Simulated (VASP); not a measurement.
# Loss of gap opening in cubic KTaO₃ when long-range exact exchange is screened away

## What is wanted

A group that models KTaO₃ as a substrate or channel material may find band gaps from a global hybrid functional (PBE0) in one source and from a screened one (HSE06) in another. This memo estimates by hand how much of PBE0's gap opening over PBE disappears in HSE06, and asks what the remainder says about exchange in this crystal.

The material is the cubic perovskite, with an indirect gap. A starting structure for the runs came from the Crystallography Open Database. All gaps below are computed.

| quantity | symbol | value | unit | origin |
| --- | --- | --- | --- | --- |
| k-point mesh of the calculation | k | 4×4×4 | – | setting of the run |
| k-point mesh of the PBE run | k_0 | 4×4×4 | – | setting of the run |
| band edges (indirect gap): valence top, conduction bottom (fractional k) | k_v, k_c | (0.5, 0.5, 0.5), (0, 0, 0) | – | computed [1] |
| PBE gap | E_g(0) | 2.156 | eV | computed [1] |
| share of exact exchange in the global hybrid | α_g | 0.25 | – | setting of the run |
| gap of that global hybrid | E_g(α_g) | 4.233 | eV | computed [2] |
| share of short-range exact exchange in HSE | α | 0.25 | – | setting of the run |
| range parameter of HSE06 | ω_6 | 0.2 | 1/Å | setting of the run |
| computed HSE06 gap, used from here on to size the hole | E_g^HSE06 | 3.506 | eV | computed [3] |

[1] Computed: VASP 6.6.1, plane waves and PAW, Kohn-Sham DFT, PBE.

[2] Computed: VASP 6.6.1, plane waves and PAW, Kohn-Sham DFT, PBE0.

[3] Computed: VASP 6.6.1, plane waves and PAW, Kohn-Sham DFT, HSE06.

Constants: e^2/4πε_0 = 14.4 eV Å; a_B = 0.52918 Å.

## The model

In generalised Kohn–Sham theory the exchange part of the one-electron operator of a global hybrid is

α K + (1 − α) vₓ,

where K is exact exchange and vₓ the semilocal exchange potential. If the orbitals barely change with α, each level moves in proportion to α, and so does the gap:

E_g(α) ≈ E_g(0) + α dE_g/dα.

HSE divides the interaction,

1/r = erfc(ωr)/r + erf(ωr)/r,

and keeps exact exchange only for the first, short-range part. The global hybrid therefore differs from HSE by α(K_L − vₓ,L), where L marks the long-range part.

**Short distances.** Since erf(x) = (2/√π)(x − x³/3 + …), for ωr ≪ 1

erf(ωr)/r → c = 2ω/√π.

With ρ(r,r′) = Σⱼ φⱼ(r)φⱼ*(r′), summed over filled states of one spin, the exchange operator becomes

K_L(r,r′) = −(e²/4πε₀) c ρ(r,r′).

Because ρ projects onto the filled states, K_L lowers each of them by (e²/4πε₀)c and leaves the empty ones alone. The semilocal counterpart does not open the gap in this limit. A hole holding one electron gives an exchange energy of −½(e²/4πε₀)c per electron, hence the same shift for every level. Its unequal shifts at finite ω are neglected.

**Why this is the largest loss.** For the true long-range interaction, the lowering of level i is

Dᵢ = (e²/4πε₀) ∫ d³k/(2π)³ (4π/k²) exp(−k²/4ω²) Sᵢ(k),

Sᵢ(k) = Σⱼ |⟨φⱼ|exp(−ik·r)|φᵢ⟩|², j filled.

Completeness gives 0 ≤ Sᵢ ≤ 1, and with Sᵢ = 1 the integral is (2/π)∫₀^∞ exp(−k²/4ω²) dk = 2ω/√π = c. A filled level is thus lowered by at most (e²/4πε₀)c, and an empty one is never raised. For fixed orbitals,

L_max = α (e²/4πε₀) 2ω/√π.

**Finite range.** Let the distance across the exchange hole follow a Gaussian of width σ along each axis. Write

erf(ωr)/r = (2/√π) ∫₀^ω exp(−r²t²) dt.

The Gaussian mean of exp(−r²t²) is (1 + 2σ²t²)^(−3/2), and integration over t gives

⟨erf(ωr)/r⟩ = (2ω/√π) / √(1 + 2ω²σ²).

The share of the largest loss that occurs is then

q = 1/√(1 + 2ω²σ²).

For σ → 0 the constant is recovered; for ω → ∞ the mean becomes √(2/π)/σ, that of the full 1/r.

## The working

The slope of the gap with the exchange share is

dE_g/dα = (4.233 − 2.156) eV / 0.25 = 8.308 eV.

At HSE's share the global hybrid has

E_g^glob = 2.156 eV + 0.25 × 8.308 eV = 4.233 eV.

Both functionals use the same share, so this returns the PBE0 gap by construction and does not test linearity.

The largest loss is

L_max = 0.25 × 14.4 eV Å × 2 × 0.2 Å⁻¹ / √π = 0.8124 eV,

which puts the HSE06 gap at

E_g = 4.233 eV − 0.8124 eV = 3.421 eV.

From here on the computed HSE06 gap is an input, used to size the hole:

q = (4.233 − 3.506) eV / 0.8124 eV = 0.895,

σ = √((1/q² − 1)/2) / ω = √((1/0.895² − 1)/2) / 0.2 Å⁻¹ = 1.8 Å.

| quantity | by hand | reference | unit | hand value less reference |
| --- | --- | --- | --- | --- |
| HSE06 gap with the largest loss, against the HSE06 calculation | 3.421 | 3.506 (a) | eV | −0.085 (−2.4 %) |

(a) Full calculation, as in [3].

## The answer and its doubt

The constant predicts that at most about 39 % of the 2.077 eV gap opening is lost. The computed loss is 0.727 eV, or about 35 %. The 2.4 % miss in the gap flatters the model, because the PBE0 gap was put in; the loss itself is overestimated by about 12 %.

The sign is the one expected of an upper bound. Two effects contained in Dᵢ reduce the loss: the hole has a finite extent, so filled levels gain less than the constant allows, and the empty edge is also lowered somewhat. At Γ that edge is made of Ta 5d states, which symmetry keeps from mixing with O 2p there. Elsewhere in the zone the filled O 2p bands do contain Ta 5d character, and the empty edge has exchange with it. The width σ combines both effects and is an effective range, not the size of the hole alone.

The full calculations show both edges falling short. On going from HSE06 to PBE0, the model's exact exchange lowers the filled edge by L_max, while taking out the semilocal long-range term raises both edges by half of that. The valence edge should therefore fall, and the conduction edge rise, by about 0.41 eV each. With the average electrostatic potential of the cell as common zero, the computed valence edge falls by about 0.38 eV and the conduction edge rises by about 0.35 eV.

The k mesh could matter as much. PBE0 has a Coulomb singularity at k = 0, which HSE06 lacks. If the mesh cell around that point is replaced by a sphere of radius k_c, with Sᵢ = 1 for the filled edge and 0 for the empty one, the integral above gives it a share erf(k_c/2ω) of L_max. For a perovskite cell roughly 4 Å wide and a 4×4×4 mesh, k_c is about 0.24 Å⁻¹ and the share about 0.6, or roughly half an eV. An error of one sixth in the treatment of this cell would match the whole 0.085 eV miss. Its sign and actual size are not known here.

This makes σ much less certain than the loss. Differentiating q shows that a 1 % change in q alters σ by about 5 % in the opposite direction, and a PBE0 gap higher by 0.085 eV would bring σ to zero. The value 1.8 Å is an indication only.

## What would do better

- Repeat PBE0 on denser meshes until the gap settles, and compare treatments of the singularity.
- Compute the gap at several values of ω on converged meshes. The initial slope tests the constant, and the curvature gives the effective range.
- Follow the two band edges separately as the mesh is refined: in the model, the singular cell acts on the filled edge only.

A measured gap would not isolate this loss. It would help to choose between the functionals only after spin–orbit coupling, which matters for Ta 5d states, zero-point motion and excitons had been accounted for; all three are absent here.

## What the result says of KTaO₃

The near-hit fits a filled O 2p manifold whose exchange is short-ranged compared with 1/ω = 5 Å. Over such distances the long-range interaction is almost constant, so removing its exact exchange mainly undoes a uniform lowering of the filled states. The small shortfall is compatible with some Ta–O covalency, since more extended valence states widen the hole, but on this mesh it does not establish how much.

Wall times in the study that this comes from, which may hold more runs than are used here (VASP, SCF and bands, KTaO3, 5 atoms, k-mesh 4×4×4, cutoff 520 eV), all on 8 MPI ranks of AMD EPYC 9R45 (Zen 5), shared host:

| level | wall time |
| --- | --- |
| PBE | 12 s |
| HSE06 | 5.2 min |
| PBE0 | 4.8 min |
